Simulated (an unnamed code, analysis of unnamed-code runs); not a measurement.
**V_C (C site 1) in SiC (F-43m): charge-transition levels and formation energies**

Charge states of V_C (C site 1) in SiC (F-43m), set against the band edges. Model: a cell of 250 host atoms with 1 C taken out.

Method: place-levels on LDA runs: charge-transition levels and formation energies with image-charge correction and potential alignment at the atomic sites, in the unnamed code.

**Measured values to reproduce.**

“Insight into the structural, elastic and electronic properties of a new orthorhombic 6O-SiC polytype” (2020, pmc:7200658) quotes from earlier work for SiC, cubic 3C zincblende (literature value): band gap (indirect gap) 2.4 eV [literature value; measurement temperature and method not stated].

## (1) Set-up

The cell holds 249 atoms: 125 Si and 124 C. Its edges and angles: a = 15.305 Å, b = 15.305 Å, c = 15.305 Å, α = 60.0°, β = 60.0°, γ = 60.0°. It derives from SiC (space group F-43m). Nearest the centre at fractional (0.450, 0.450, 0.450): Si126 at 1.87 Å, Si134 at 1.87 Å, Si174 at 1.87 Å, Si125 at 1.87 Å, C135 at 3.06 Å, C175 at 3.06 Å, C127 at 3.06 Å, C78 at 3.06 Å.

Known beforehand: the electronic dielectric constant, 7.01, and the static one, 10.34, computed on the host (DFPT, PBEsol, on the LDA cell), and a cell off the functional's own equilibrium shifts the ionic part.

The cell's shortest repeat is 15.3 Å.

## (2) What was run first

Levels follow from differences of total energies between charge states, each relaxed by itself.

Random displacements of about 0.05 Å break the site symmetry at the start, so that the relaxation can reach a distorted minimum if there is one. Forces are taken at the zone centre alone. The cell holds 1 electron fewer than the neutral one, with a uniform background that keeps it neutral on the whole. The electron count is odd, so at least one spin is unpaired; this run locks the moment at 1 μB.

The sampling was tested on the host first: at the k-points planned (1x1x1 Gamma-centred) its energy lies 0.018 eV an atom from the dense-mesh value, under the bound of 0.02 eV set for this test; that bounds the host's error, not the defect's.

One of the inputs; charge, spin and start change from state to state.

qp1_M1.relax_smeared/input.yaml reads:

```yaml
crystal:
  lattice:
    - [0.0, 2.16448637, 2.16448637]
    - [2.16448637, 0.0, 2.16448637]
    - [2.16448637, 2.16448637, 0.0]
  atoms:
    - { symbol: Si, position: [0.0, 0.0, 0.0] }
    - { symbol: C, position: [0.25, 0.25, 0.25] }
  supercell: [5, 5, 5]
  defects: [{ vacancy: 125 }]
total_charge: 1
basis:
  ecutwfc: 420
  xc_grid: 2
hamiltonian:
  xc: lda
kpoints:
  mp_grid: { grid: [1, 1, 1] }
magnetization:
  spin_polarized: true
  initial_magnetization: 1
  spin_locking: { lock_magnetization: hard }
scf:
  occupations: { method: fermi_dirac, width: 0.01 }
  max_iter: 100
output:
  forces: true
  charged_corrections: { epsilon: 7.01, static_epsilon: 10.34 }
relax:
  f_tol: 0.01
  max_steps: 80
  random_displacement: { amplitude: 0.05, seed: 7 }
checkpoint:
  write: "../qp1_M1.relax_smeared.run"
  compress: false
  write_wavefunctions: true
  write_every: 100000
```

On the command line:

```console
$ dft run input.yaml --threads 8 --pin off --max-ram 18841MiB --backend cpu --events-out ev --progress --plain --runs-dir out
```

The run of this state that the levels use, under LDA:

qp1_M1.point/input.yaml reads:

```yaml
crystal:
  checkpoint: "../qp1_M1.relax_smeared.run"
  host: checkpoint
total_charge: 1
basis:
  ecutwfc: 420
  xc_grid: 2
hamiltonian:
  xc: lda
kpoints:
  mp_grid: { grid: [1, 1, 1] }
magnetization:
  spin_polarized: true
  initial_magnetization: 1
  spin_locking: { lock_magnetization: hard }
scf:
  occupations: { method: fermi_dirac, width: 0.01 }
  max_iter: 100
output:
  forces: true
  eigenvalues: true
  charged_corrections:
    epsilon: 7.01
    static_epsilon: 10.34
    defect_position: [0.45, 0.45, 0.45]
  eigenstates: { localisation: true }
  populations: true
  efg: {}
checkpoint:
  write: "../qp1_M1.point.run"
  compress: false
  write_wavefunctions: false
  write_every: 100000
```

Relaxations under LDA at the zone centre alone; times on 8 threads of Arm Neoverse V1, shared host:

| charge | moment (μB) | occupations | outcome | steps | largest displacement against the far atoms (Å) | time |
| --- | --- | --- | --- | --- | --- | --- |
| +1 | 1 | fermi-dirac | converged | 9 | 0.13 | 11 min |
| 0 | 0 | fermi-dirac | converged | 11 | 0.21 | 6.6 min |
| 0 | 2 | fermi-dirac | converged | 9 | 0.10 | 11 min |

Single points under LDA at the zone centre alone; times on 8 threads of Arm Neoverse V1, shared host:

| charge | moment (μB) | occupations | outcome | time |
| --- | --- | --- | --- | --- |
| +1 | 1 | fermi-dirac | converged | 2.7 min |
| 0 | 0 | fermi-dirac | converged | 67 s |
| 0 | 2 | fermi-dirac | converged | 2.7 min |

Distances (Å) from the ideal centre to the nearest atoms after relaxation with LDA:

| charge | moment (μB) | 1. | 2. | 3. | 4. | 5. | 6. |
| --- | --- | --- | --- | --- | --- | --- | --- |
| 0 | 0 | Si 1.83 | Si 1.83 | Si 1.83 | Si 1.83 | C 2.93 | C 2.93 |
| 0 | 2 | Si 1.91 | Si 1.91 | Si 1.91 | Si 1.91 | C 2.99 | C 2.99 |
| +1 | 1 | Si 2.00 | Si 2.00 | Si 2.00 | Si 2.00 | C 3.05 | C 3.05 |

## (3) place-levels, LDA

A charged cell interacts with its images and the background, and its potential has another zero than the host's. place-levels removes the first by a point-charge model, screened by the static dielectric constant since the ions have relaxed around the charge, and the second by comparing potentials at atoms far from the defect.

The host is a run of the defect-free crystal in the same cutoffs, grids and k-points, so that basis and sampling errors cancel in part in the differences. Its band edges come from a run of the primitive cell that searches the zone for them. Chemical potentials are energies per atom of C (diamond), run with the same functional and cutoff. Carbon is taken as diamond, which semilocal functionals can put about 0.1 eV an atom over graphite.

levels.point.yaml reads:

```yaml
host:
  run: host.point.run
  levels_from: { run: edges.point.run }
states: [qp1_M1.point.run, q0.point.run, q0_M2.point.run]
geometry_from:
  qp1_M1.point.run: qp1_M1.relax_smeared.run
  q0.point.run: q0.relax_smeared.run
  q0_M2.point.run: q0_M2.relax_smeared.run
chemical_potentials:
  C:
    energy: -242.992617
    dataset: <sha256 of the dataset>
epsilon: 7.01
static_epsilon: 10.34
vertical:
  - { from: qp1_M1.point.run, to: qp1_M1.point_neutral.run }
```

On the command line:

```console
$ dft place-levels levels.point.yaml -- --threads 8 --pin off --max-ram 18841MiB
```

Numbers of over 12 decimals in the logs are rounded to 6 here.

Output:

```text
[... repeated set-up lines and file paths are left out, and long positions are rounded to six places ...]
(+1/0) 1.321 eV above the valence edge, in the conduction band
formation energy of charge +1: +2.940 eV with the Fermi level at the valence edge
formation energy of charge 0: +4.261 eV with the Fermi level at the valence edge
vertical +1 to 0: no energy, since no alignment is typed
  the change from vertical[0].from (qp1_M1.point.run) to vertical[0].to (qp1_M1.point_neutral.run): by its potential at epsilon 7.01 it stands at 0.370 0.370 0.370, with an rms radius of about 8.7 Å (5.0 5.0 5.0 Å across the planes of the cell's vectors); [...]
  edges by lda of host.levels_from (edges.point.run), its mesh sampled to repeats of 33.67 Å (the valence edge -0.021 eV and the conduction edge -0.475 eV from those of the host's own run), gap 1.301 eV; the host is sampled to repeats of 15.31 Å
  the defect's cells are sampled to repeats of 15.31 Å, like sampling
  charge +1: -106284.1536 eV with its correction of +0.141 eV, at epsilon 10.34, aligned at sites: -0.0063 eV, mean over 83 atomic sites at or beyond 7.65 Å from the defect at [0.4500, 0.4500, 0.4500], with +0.000000 for the charge's moments and without [...]
  states[0] (qp1_M1.point.run): levels filled in part (TS 0.022 eV): its energy is of no whole electron's
  charge 0: +0.000 eV for its dipole among its images, +0.000 omitted
  charge 0: states[2] (q0_M2.point.run) stands 0.245 eV higher, with a moment of 2.00 μB against 0.00
  states[2] (q0_M2.point.run): levels filled in part (TS 0.017 eV): its energy is of no whole electron's
  of states[0] (qp1_M1.point.run): it parts from the run at its places by a charge that spreads by about 5 Å along one vector (2.2 Å or more is wide), by its potential at epsilon 7.01, taken for that of held ions (one typed too small widens it), where the [...]
  of states[1] (q0.point.run): its only k-point is the zone centre, where a defect's energies can be off by tenths of an eV or more: see "From the zone centre to a mesh" in the quickstart
  of states[2] (q0_M2.point.run): its only k-point is the zone centre, where a defect's energies can be off by tenths of an eV or more: see "From the zone centre to a mesh" in the quickstart
  vertical[0].from (qp1_M1.point.run): levels filled in part (TS 0.022 eV): its energy is of no whole electron's
  of vertical[0].from (qp1_M1.point.run): its only k-point is the zone centre, where a defect's energies can be off by tenths of an eV or more: see "From the zone centre to a mesh" in the quickstart; [...]
  vertical[0].to (qp1_M1.point_neutral.run): levels filled in part (TS 0.046 eV): its energy is of no whole electron's
  of vertical[0].to (qp1_M1.point_neutral.run): its only k-point is the zone centre, where a defect's energies can be off by tenths of an eV or more: see "From the zone centre to a mesh" in the quickstart
```

Run time: 1.1 s. Hardware: 8 threads of Arm Neoverse V1, shared host.

Levels between the charges placed, in eV above the valence top:

|  | gap (eV) | (+1/0) |
| --- | --- | --- |
| LDA | 1.30 | 1.32 |

Corrections by state:

| charge | moment (μB) | image terms and alignment (eV) | band filling (eV) | ε used | over the lowest of its charge, as the program ranks them, band filling apart (eV) |
| --- | --- | --- | --- | --- | --- |
| +1 | 1.0 | 0.141 | - | 10.34 | 0.000 |
| 0 | 0.0 | 0.000 | - | - | 0.000 |
| 0 | 2.0 | 0.000 | - | - | 0.245 |

The charged structures listed were also run neutral, and place-levels reads from each pair, by the potential or the spins, how wide the charge is by which they differ; that can be the carrier of either run.

| charge | rms radius (Å) | spread where it is widest against the cell (Å) | wide from (Å) | reading |
| --- | --- | --- | --- | --- |
| +1 | 8.7 | 5.04 | 2.16 | wide |

The neutral runs of these pairs need not share the spin of the lowest neutral state, and very wide values only mean spread over the cell.

From the program's caveats on the states, each cut to its opening words:

- charge +1 (1 μB): it parts from the run at its places by a charge that spreads by about 5 Å along one vector (2.2 Å or more is wide), by its potential at epsilon 7.01, taken for [...]
- charge +1 (1 μB), 0, 0 (2 μB): its only k-point is the zone centre, where a defect's energies can be off by tenths of an eV or more

The host's formation energy from the elements is -0.262 eV per atom; it sets how far the chemical potentials can move.

Formation energies (eV), C-rich (Δμ(C) = 0.00 eV, Δμ(Si) = -0.52 eV):

| charge | Fermi level at the valence top | at the conduction bottom |
| --- | --- | --- |
| +1 | 2.94 | 4.24 |
| 0 | 4.26 | 4.26 |

Formation energies (eV), Si-rich (Δμ(Si) = 0.00 eV, Δμ(C) = -0.52 eV):

| charge | Fermi level at the valence top | at the conduction bottom |
| --- | --- | --- |
| +1 | 2.42 | 3.72 |
| 0 | 3.74 | 3.74 |

## (4) Summary of results

- gap of the host: 1.30 eV (LDA)
- level (plus 1/0): 1.32 eV above the valence top, past the conduction bottom
- lowest of the charges placed, just above the valence top (0.02 eV): +1
- lowest of the charges placed, just below the conduction bottom (0.02 eV): +1
- lowest formation energy at mid-gap of the charges run, C-rich: 3.59 eV
- lowest formation energy at mid-gap of the charges run, Si-rich: 3.07 eV

What this shows: Of the charges placed (0 and +1), +1 is the lowest from 0.02 eV above the valence top to 0.02 eV below the conduction bottom, a gap of 1.30 eV. (+1/0) lies 0.02 eV from a band edge, less than the doubt on such levels. Charges above +1 and below 0 were not placed, so these runs say nothing of levels that involve them. States placed: +1 at 1 μB; 0 at 0 μB and 2 μB. Other spin states or structures, where not listed, weren't placed. What this leaves open: LDA makes the gap too small and tends to spread out bound carriers.

Comparison with the measured values:

| quantity | measured | LDA |
| --- | --- | --- |
| band gap (least gap of the host) (eV) | 2.4 | 1.30 (-1.10 eV) |

Measured values from pmc:7200658 (2020).

Verdict: The band gap is off by -1.10 eV: a clear miss. Local and semilocal functionals usually give gaps below the measured ones. Zero-point and thermal motion shift the measured gap.

[Logs are printed without paths, hosts, clocks, repeated set-up lines and the standing remarks that a program may print on its own settings, such as how far it seeks lower states.]

[Hosts, paths, dates, database ids (printed as entryN), source tags and the programs' standing remarks are cut or masked in the printed files.]

[Where a table of states has a column of steps, it counts the stored structures, which are thinned; the runs took as many ionic steps or more.]

[A defect's name tells the site on which it was built; relaxed atoms can leave that site.]

[For some hosts the program warned that the k-mesh of the response run may be too coarse for force constants and the static dielectric constant; such warnings are not shown here.]
